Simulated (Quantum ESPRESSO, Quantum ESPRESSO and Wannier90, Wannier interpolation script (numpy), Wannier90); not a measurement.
# Ni: cost and accuracy of the Hall conductivities

Cheaper and tighter settings are run for Ni. Which results move, and what do they cost?

Program: Quantum ESPRESSO and Wannier90. Level of theory: PBE, plane waves, spinors with spin–orbit coupling; Wannier interpolation. Results are calculated unless marked as measured.

**What experiment says.** Anomalous Hall conductivity: -646 S/cm (counted along the magnetisation); bulk nickel, as quoted in X. Wang, D. Vanderbilt, J. R. Yates and I. Souza, arXiv:0708.0858 (2007), Table II.

This is a report of a sequence of runs, with most program output left out.

### Step 1. The starting structure

It takes space group Fm-3m (No. 225, cubic). The conventional cell has a = 3.524 Å, b = 3.524 Å, c = 3.524 Å, α = 90.00°, β = 90.00°, γ = 90.00°. Nearest to Ni lie 12 Ni at 2.49 Å.

Coordinates:

```cif
data_structure
_symmetry_space_group_name_H-M 'P 1'
_symmetry_Int_Tables_number 1
_cell_length_a 2.4918
_cell_length_b 2.4918
_cell_length_c 2.4918
_cell_angle_alpha 60.000
_cell_angle_beta 60.000
_cell_angle_gamma 60.000
_cell_volume 10.94
loop_
_atom_site_label
_atom_site_type_symbol
_atom_site_fract_x
_atom_site_fract_y
_atom_site_fract_z
_atom_site_occupancy
Ni1 Ni 0.00000 0.00000 0.00000 1
```

The cell is taken from the Crystallography Open Database. 

### Step 2. The state with spin–orbit coupling, Quantum ESPRESSO

Anomalous and spin Hall currents need spin–orbit coupling here, so the states are spinors from the start. The run fixes the density and the energy scale for the windows of the Wannier step. With the coupling on, the direction of the moments lowers the symmetry and decides which components may be finite.

Starting order: parallel moments, majority spin along (0.00, 0.00, 1.00).

Contents of scf.in:

```
&control
  calculation = 'scf', prefix = 'w', outdir = './tmp', pseudo_dir = './pseudo'
/
&system
  ibrav = 0, nat = 1, ntyp = 1
  ecutwfc = 74
  occupations = 'smearing', smearing = 'fd', degauss = 0.003675
  nbnd = 29
  noncolin = .true., lspinorb = .true.
  starting_magnetization(1) = 0.067, angle1(1) = 0.0000, angle2(1) = 0.0000
/
&electrons
  conv_thr = 1e-09, mixing_beta = 0.4, mixing_mode = 'plain', electron_maxstep = 100
/
CELL_PARAMETERS angstrom
 0.00000000 1.76193500 1.76193500
 1.76193500 0.00000000 1.76193500
 1.76193500 1.76193500 0.00000000
ATOMIC_SPECIES
 Ni 1.0 Ni.upf
ATOMIC_POSITIONS crystal
 Ni 0.00000000 0.00000000 0.00000000
K_POINTS automatic
 8 8 8 0 0 0
```

Command:

```console
$ OMP_NUM_THREADS=1 mpirun -n 4 pw.x -nk 4 -in scf.in > scf.out
```

The job ended after 9.3 s (4 MPI ranks of Arm Neoverse V2, shared host).

Read from the output:

* Fermi energy: 18.48 eV
* magnetization: 0, 0, 0.7 μB
* absolute magnetization: 0.79 μB

The run ends ferromagnetic, in the typed pattern.

### Step 3. Non-self-consistent run

This interface needs every point of a uniform mesh, without symmetry, and many empty states for the outer window.

Contents of nscf.in:

```
&control
  calculation = 'nscf', prefix = 'w', outdir = './tmp', pseudo_dir = './pseudo', verbosity = 'low'
/
&system
  ibrav = 0, nat = 1, ntyp = 1
  ecutwfc = 74
  occupations = 'smearing', smearing = 'fd', degauss = 0.003675
  nbnd = 46
  noncolin = .true., lspinorb = .true.
  starting_magnetization(1) = 0.067, angle1(1) = 0.0000, angle2(1) = 0.0000
  nosym = .true., noinv = .true.
/
&electrons
  conv_thr = 1e-09, mixing_beta = 0.4, mixing_mode = 'plain', electron_maxstep = 100, diago_full_acc = .true.
/
CELL_PARAMETERS angstrom
 0.00000000 1.76193500 1.76193500
 1.76193500 0.00000000 1.76193500
 1.76193500 1.76193500 0.00000000
ATOMIC_SPECIES
 Ni 1.0 Ni.upf
ATOMIC_POSITIONS crystal
 Ni 0.00000000 0.00000000 0.00000000
K_POINTS crystal
125
 0.0000000000 0.0000000000 0.0000000000 0.00800000
 0.0000000000 0.0000000000 0.2000000000 0.00800000
 0.0000000000 0.0000000000 0.4000000000 0.00800000
 ... (the rest of the uniform mesh)
```

Command:

```console
$ OMP_NUM_THREADS=1 mpirun -n 4 pw.x -nk 4 -in nscf.in > nscf.out
```

The job ended after 18 s (4 MPI ranks; 72 s of CPU time).

### Step 4. The interface to Wannier90

Overlaps between neighbouring points give spreads and the position operator; the spin matrices serve the spin current.

Contents of pw2wan.in:

```
&inputpp
  outdir = './tmp', prefix = 'w', seedname = 'w'
  write_mmn = .true., write_amn = .true., write_spn = .true., spn_formatted = .true., write_uHu = .true.
/
```

Command:

```console
$ OMP_NUM_THREADS=1 mpirun -n 4 pw2wannier90.x -in pw2wan.in > pw2wannier90.out
```

The job ended after 18 s (4 MPI ranks).

### Step 5. Wannier90

The subspace is chosen for smoothness across the zone with the frozen states kept; with no localisation steps the functions are the projections of the trial orbitals on that subspace.

Contents of w.win:

```
num_wann = 18
num_bands = 38
exclude_bands = 1-8
dis_win_max = 59.97
dis_froz_max = 20.48
dis_num_iter = 40
dis_conv_tol = 1e-7
dis_mix_ratio = 0.8
num_iter = 0
conv_tol = 1e-6
conv_window = 4
num_print_cycles = 50
guiding_centres = true
spinors = true
spn_formatted = true
write_u_matrices = true
begin projections
f=0.000000,0.000000,0.000000:s;p;d
end projections
begin unit_cell_cart
ang
 0.00000000 1.76193500 1.76193500
 1.76193500 0.00000000 1.76193500
 1.76193500 1.76193500 0.00000000
end unit_cell_cart
begin atoms_frac
Ni 0.00000000 0.00000000 0.00000000
end atoms_frac
mp_grid = 5 5 5
begin kpoints
 0.0000000000 0.0000000000 0.0000000000
 0.0000000000 0.0000000000 0.2000000000
 0.0000000000 0.0000000000 0.4000000000
 ... (the rest of the uniform mesh)
end kpoints
```

Command:

```console
$ OMP_NUM_THREADS=1 mpirun -n 4 wannier90.x w > wannier90.out
```

Wannier90's subspace iteration was stopped at its cap, which is common practice; the check of the interpolation is the first test of the model.

This step gave:

```
gauge-invariant spread : 9.732 Å²
diagonal spread        : 4.05e-5 Å²
off-diagonal spread    : 8.742 Å²
total spread           : 18.47 Å²
```

Interpolated by postw90 (geninterp) along a path through the zone, the model misses the run's bands near the Fermi energy by 32 meV r.m.s. (284 meV at most).

### Step 6. Berry-phase sums

The Berry curvature peaks sharply where spin–orbit coupling splits states near the Fermi energy, so the sum is repeated on finer meshes, and a temperature smooths the occupation step.

A script takes Wannier90's subspace and gauge as they are, with no iterations of its own, and reads the exact spin matrices. Pairs of states closer than 0.02 eV are damped in the spin and orbital sums (the key broadening serves the optics alone). Meshes are rounded to multiples of the Wannier mesh, and the results are averaged over the point group, which imposes its zeros and equalities. Vectors are given as (σ_yz, σ_zx, σ_xy). The axis is that of the majority spin, which the programs print as a positive magnetization (up less down electrons); the magnetic moment of electrons points against their spin, so papers that count along it give the other sign.

Contents of berry.in:

```
seed = w
model = wannier90
reduce_mesh = true
fermi_energy = 18.48491
temperature = 300
threads = 4
electrons = 10
moments = 0.000 -0.000 0.738
meshes = 50 50 50  105 105 105  155 155 155
outer_window = 9.16 59.97
frozen_window = 9.16 20.48
broadening = 0.05
plane = -0.0 -0.5 -0.5  0 1 0  0 0 1
plane_points = 61
node_window = 0.2
node_mesh = 14
```

Command:

```console
$ python berry.py berry.in
```

Run time: 68 s. Hardware: 4 threads; peak memory 0.18 GiB; 4.2 min of CPU time.

The model follows the run's bands within 1.5 eV of the Fermi energy to 32 meV r.m.s. and 284 meV at worst, inside the 50 and 400 meV that were set as limits.

On the meshes from coarse to fine the Hall conductivity along the spin axis at 300 K reads 2090, 2123 and 2158 S/cm. The last step changes it by about 2 %, in the same direction as the step before and not much less, so it is still drifting.

On the meshes from coarse to fine the spin Hall component z:xy at 300 K reads 1246, 1243 and 1246 (hbar/e) S/cm. The last step changes it by under 1 %, so at the Fermi energy the sum has settled for this model.

T = 300 K, mesh [155, 155, 155]. Anomalous Hall conductivity, xy against shift of the Fermi energy, zero at the neutral filling:

shift of the Fermi energy (eV), anomalous Hall conductivity, xy (S/cm) and a bar from the least value:
```
    -1.50      -1445 #########
    -1.40       -910 ############
    -1.30       -527 ##############
    -1.20       -732 #############
    -1.10      -1285 ##########
    -1.00      -1693 ########
    -0.90      -2106 #####
    -0.80      -3027 
    -0.65      -2184 #####
    -0.55       -820 #############
    -0.45       -490 ###############
    -0.35       -282 ################
    -0.25        -24 #################
    -0.15        441 ####################
    -0.05       1558 ##########################
     0.00       2158 ##############################
     0.05       2172 ##############################
     0.15       1536 ##########################
     0.25       1194 ########################
     0.35        708 ######################
     0.45        371 ####################
     0.55        255 ###################
     0.65        196 ###################
     0.80        141 ##################
     0.90        117 ##################
     1.00         98 ##################
     1.10         84 ##################
     1.20         73 ##################
     1.30         64 ##################
     1.40         57 ##################
     1.50         50 ##################
```

T = 300 K, mesh [155, 155, 155]. Table of spin Hall conductivity, z:xy by shift of the Fermi energy, zero at the neutral filling:

```
shift of the Fermi energy (eV)  spin Hall conductivity, z:xy ((hbar/e) S/cm)
                         -1.50                                          -664
                         -1.35                                          -577
                         -1.20                                          -232
                         -1.05                                         -58.4
                         -0.95                                           342
                         -0.80                                          1416
                         -0.65                                           622
                         -0.50                                           262
                         -0.35                                           271
                         -0.20                                           418
                         -0.05                                           982
                          0.00                                          1246
                          0.05                                          1288
                          0.20                                           936
                          0.35                                           487
                          0.50                                           260
                          0.65                                           194
                          0.80                                           155
                          0.95                                           129
                          1.05                                           116
                          1.20                                           101
                          1.35                                          88.4
                          1.50                                          78.5
```

### Step 7. SCF on spinors, Quantum ESPRESSO

The chain is run anew with the cutoff, the self-consistent mesh, the Wannier mesh and the top of the frozen window raised together, so their effects aren't told apart.

Starting order: parallel moments, majority spin along (0.00, 0.00, 1.00).

Changes to scf.in since step 2:

```diff
@@ -5,3 +5,3 @@
   ibrav = 0, nat = 1, ntyp = 1
-  ecutwfc = 74
+  ecutwfc = 83
   occupations = 'smearing', smearing = 'fd', degauss = 0.003675
@@ -23,2 +23,2 @@
 K_POINTS automatic
- 8 8 8 0 0 0
+ 10 10 10 0 0 0
```

Command:

```console
$ OMP_NUM_THREADS=1 mpirun -n 4 pw.x -nk 4 -in scf.in > scf.out
```

Run time: 23 s. Hardware: 4 MPI ranks; 90 s of CPU time.

Numbers from this step:

```yaml
fermi_energy: 18.50 eV
magnetization: 0, 0, 0.72 μB
absolute_magnetization: 0.82 μB
```

The run ends ferromagnetic, in the typed pattern.

Against the run before, the free energy moves by -343 meV an atom.

### Step 8. Wannier90

Wannier90 is run for this member, with no localisation steps.

Changes to w.win since step 5:

```diff
@@ -3,4 +3,4 @@
 exclude_bands = 1-8
-dis_win_max = 59.97
-dis_froz_max = 20.48
+dis_win_max = 59.91
+dis_froz_max = 21.5
 dis_num_iter = 40
@@ -28,7 +28,7 @@
 end atoms_frac
-mp_grid = 5 5 5
+mp_grid = 7 7 7
 begin kpoints
  0.0000000000 0.0000000000 0.0000000000
- 0.0000000000 0.0000000000 0.2000000000
- 0.0000000000 0.0000000000 0.4000000000
+ 0.0000000000 0.0000000000 0.1428571429
+ 0.0000000000 0.0000000000 0.2857142857
  ... (the rest of the uniform mesh)
```

Command:

```console
$ OMP_NUM_THREADS=1 mpirun -n 4 wannier90.x w > wannier90.out
```

Wannier90's subspace iteration was stopped at its cap, which is common practice; the check of the interpolation is the first test of the model.

This step gave:

```yaml
gauge_invariant_spread: 10.50 Å²
diagonal_spread: 3.87e-5 Å²
off_diagonal_spread: 9.609 Å²
total_spread: 20.11 Å²
```

Interpolated by postw90 (geninterp) along a path through the zone, the model misses the run's bands near the Fermi energy by 18 meV r.m.s. (181 meV at most).

### Step 9. Sums over the zone

The same sums are made on Wannier90's model.

Contents of berry.in:

```
seed = w
model = wannier90
reduce_mesh = true
fermi_energy = 18.50481
temperature = 300
threads = 4
electrons = 10
moments = 0.000 0.000 0.764
meshes = 49 49 49  105 105 105  154 154 154
outer_window = 9.16 59.91
frozen_window = 9.16 21.5
broadening = 0.05
plane = -0.0 -0.5 -0.5  0 1 0  0 0 1
plane_points = 61
node_window = 0.2
node_mesh = 14
```

Command:

```console
$ python berry.py berry.in
```

The job ended after 76 s (4 threads; peak memory 0.39 GiB).

The model follows the run's bands within 1.5 eV of the Fermi energy to 18 meV r.m.s. and 181 meV at worst, inside the 50 and 400 meV that were set as limits.

On the meshes from coarse to fine the Hall conductivity along the spin axis at 300 K reads 2162, 2249 and 2234 S/cm. The last step changes it by under 1 %, so at the Fermi energy the sum has settled for this model.

On the meshes from coarse to fine the spin Hall component z:xy at 300 K reads 1264, 1289 and 1274 (hbar/e) S/cm. The last step changes it by about 1 %, so at the Fermi energy the sum has settled for this model.

### Step 10. SCF on spinors, Quantum ESPRESSO

Starting order: parallel moments, majority spin along (0.00, 0.00, 1.00).

Changes to scf.in since step 7:

```diff
@@ -5,3 +5,3 @@
   ibrav = 0, nat = 1, ntyp = 1
-  ecutwfc = 83
+  ecutwfc = 98
   occupations = 'smearing', smearing = 'fd', degauss = 0.003675
@@ -23,2 +23,2 @@
 K_POINTS automatic
- 10 10 10 0 0 0
+ 13 13 13 0 0 0
```

Command:

```console
$ OMP_NUM_THREADS=1 mpirun -n 4 pw.x -nk 4 -in scf.in > scf.out
```

The job ended after 44 s (4 MPI ranks; 2.9 min of CPU time).

This step gave:

```
Fermi energy           : 18.49 eV
magnetization          : 0, 0, 0.63 μB
absolute magnetization : 0.73 μB
```

The run ends ferromagnetic, in the typed pattern.

Against the run before, the free energy moves by -38 meV an atom.

### Step 11. Wannier90

Changes to w.win since step 8:

```diff
@@ -3,4 +3,4 @@
 exclude_bands = 1-8
-dis_win_max = 59.91
-dis_froz_max = 21.5
+dis_win_max = 59.89
+dis_froz_max = 22.49
 dis_num_iter = 40
@@ -28,7 +28,7 @@
 end atoms_frac
-mp_grid = 7 7 7
+mp_grid = 8 8 8
 begin kpoints
  0.0000000000 0.0000000000 0.0000000000
- 0.0000000000 0.0000000000 0.1428571429
- 0.0000000000 0.0000000000 0.2857142857
+ 0.0000000000 0.0000000000 0.1250000000
+ 0.0000000000 0.0000000000 0.2500000000
  ... (the rest of the uniform mesh)
```

Command:

```console
$ OMP_NUM_THREADS=1 mpirun -n 4 wannier90.x w > wannier90.out
```

Wannier90's subspace iteration was stopped at its cap, which is common practice; the check of the interpolation is the first test of the model.

Numbers from this step:

```
gauge-invariant spread : 10.67 Å²
diagonal spread        : 1.53e-4 Å²
off-diagonal spread    : 9.631 Å²
total spread           : 20.30 Å²
```

Interpolated by postw90 (geninterp) along a path through the zone, the model misses the run's bands near the Fermi energy by 7.9 meV r.m.s. (58 meV at most).

### Step 12. Interpolation on dense meshes

Contents of berry.in:

```
seed = w
model = wannier90
reduce_mesh = true
fermi_energy = 18.49382
temperature = 300
threads = 4
electrons = 10
moments = 0.000 0.000 0.674
meshes = 48 48 48  104 104 104  152 152 152
outer_window = 9.16 59.89
frozen_window = 9.16 22.49
broadening = 0.05
plane = -0.0 -0.5 -0.5  0 1 0  0 0 1
plane_points = 61
node_window = 0.2
node_mesh = 14
```

Command:

```console
$ python berry.py berry.in
```

It took 82 s on 4 threads; peak memory 0.5 GiB.

The model follows the run's bands within 1.5 eV of the Fermi energy to 7.9 meV r.m.s. and 58 meV at worst, inside the 50 and 400 meV that were set as limits.

On the meshes from coarse to fine the Hall conductivity along the spin axis at 300 K reads 2115, 2320 and 2187 S/cm. The last step changes it by about 6 %.

On the meshes from coarse to fine the spin Hall component z:xy at 300 K reads 1271, 1311 and 1291 (hbar/e) S/cm. The last step changes it by about 2 %, so at the Fermi energy the sum has settled for this model.

[end of part 1 of 2]

[Logs and program files are shortened in this print: banners, set-up blocks, solver, clock and traceback lines can be left out without a mark of their own.]

[Logs are printed without paths, hosts, clocks, repeated set-up lines and the standing remarks that a program may print on its own settings, such as how far it seeks lower states.]

[Hosts, paths, dates, database ids (printed as entryN), source tags and the programs' standing remarks are cut or masked in the printed files.]

[Where a cell is said to come from a database of computed structures, the database is the Materials Project.]

[Lattice constants of own cells that a recipe calls measured were typed without a cited source.]

[This study's Quantum ESPRESSO runs used version 7.5.]
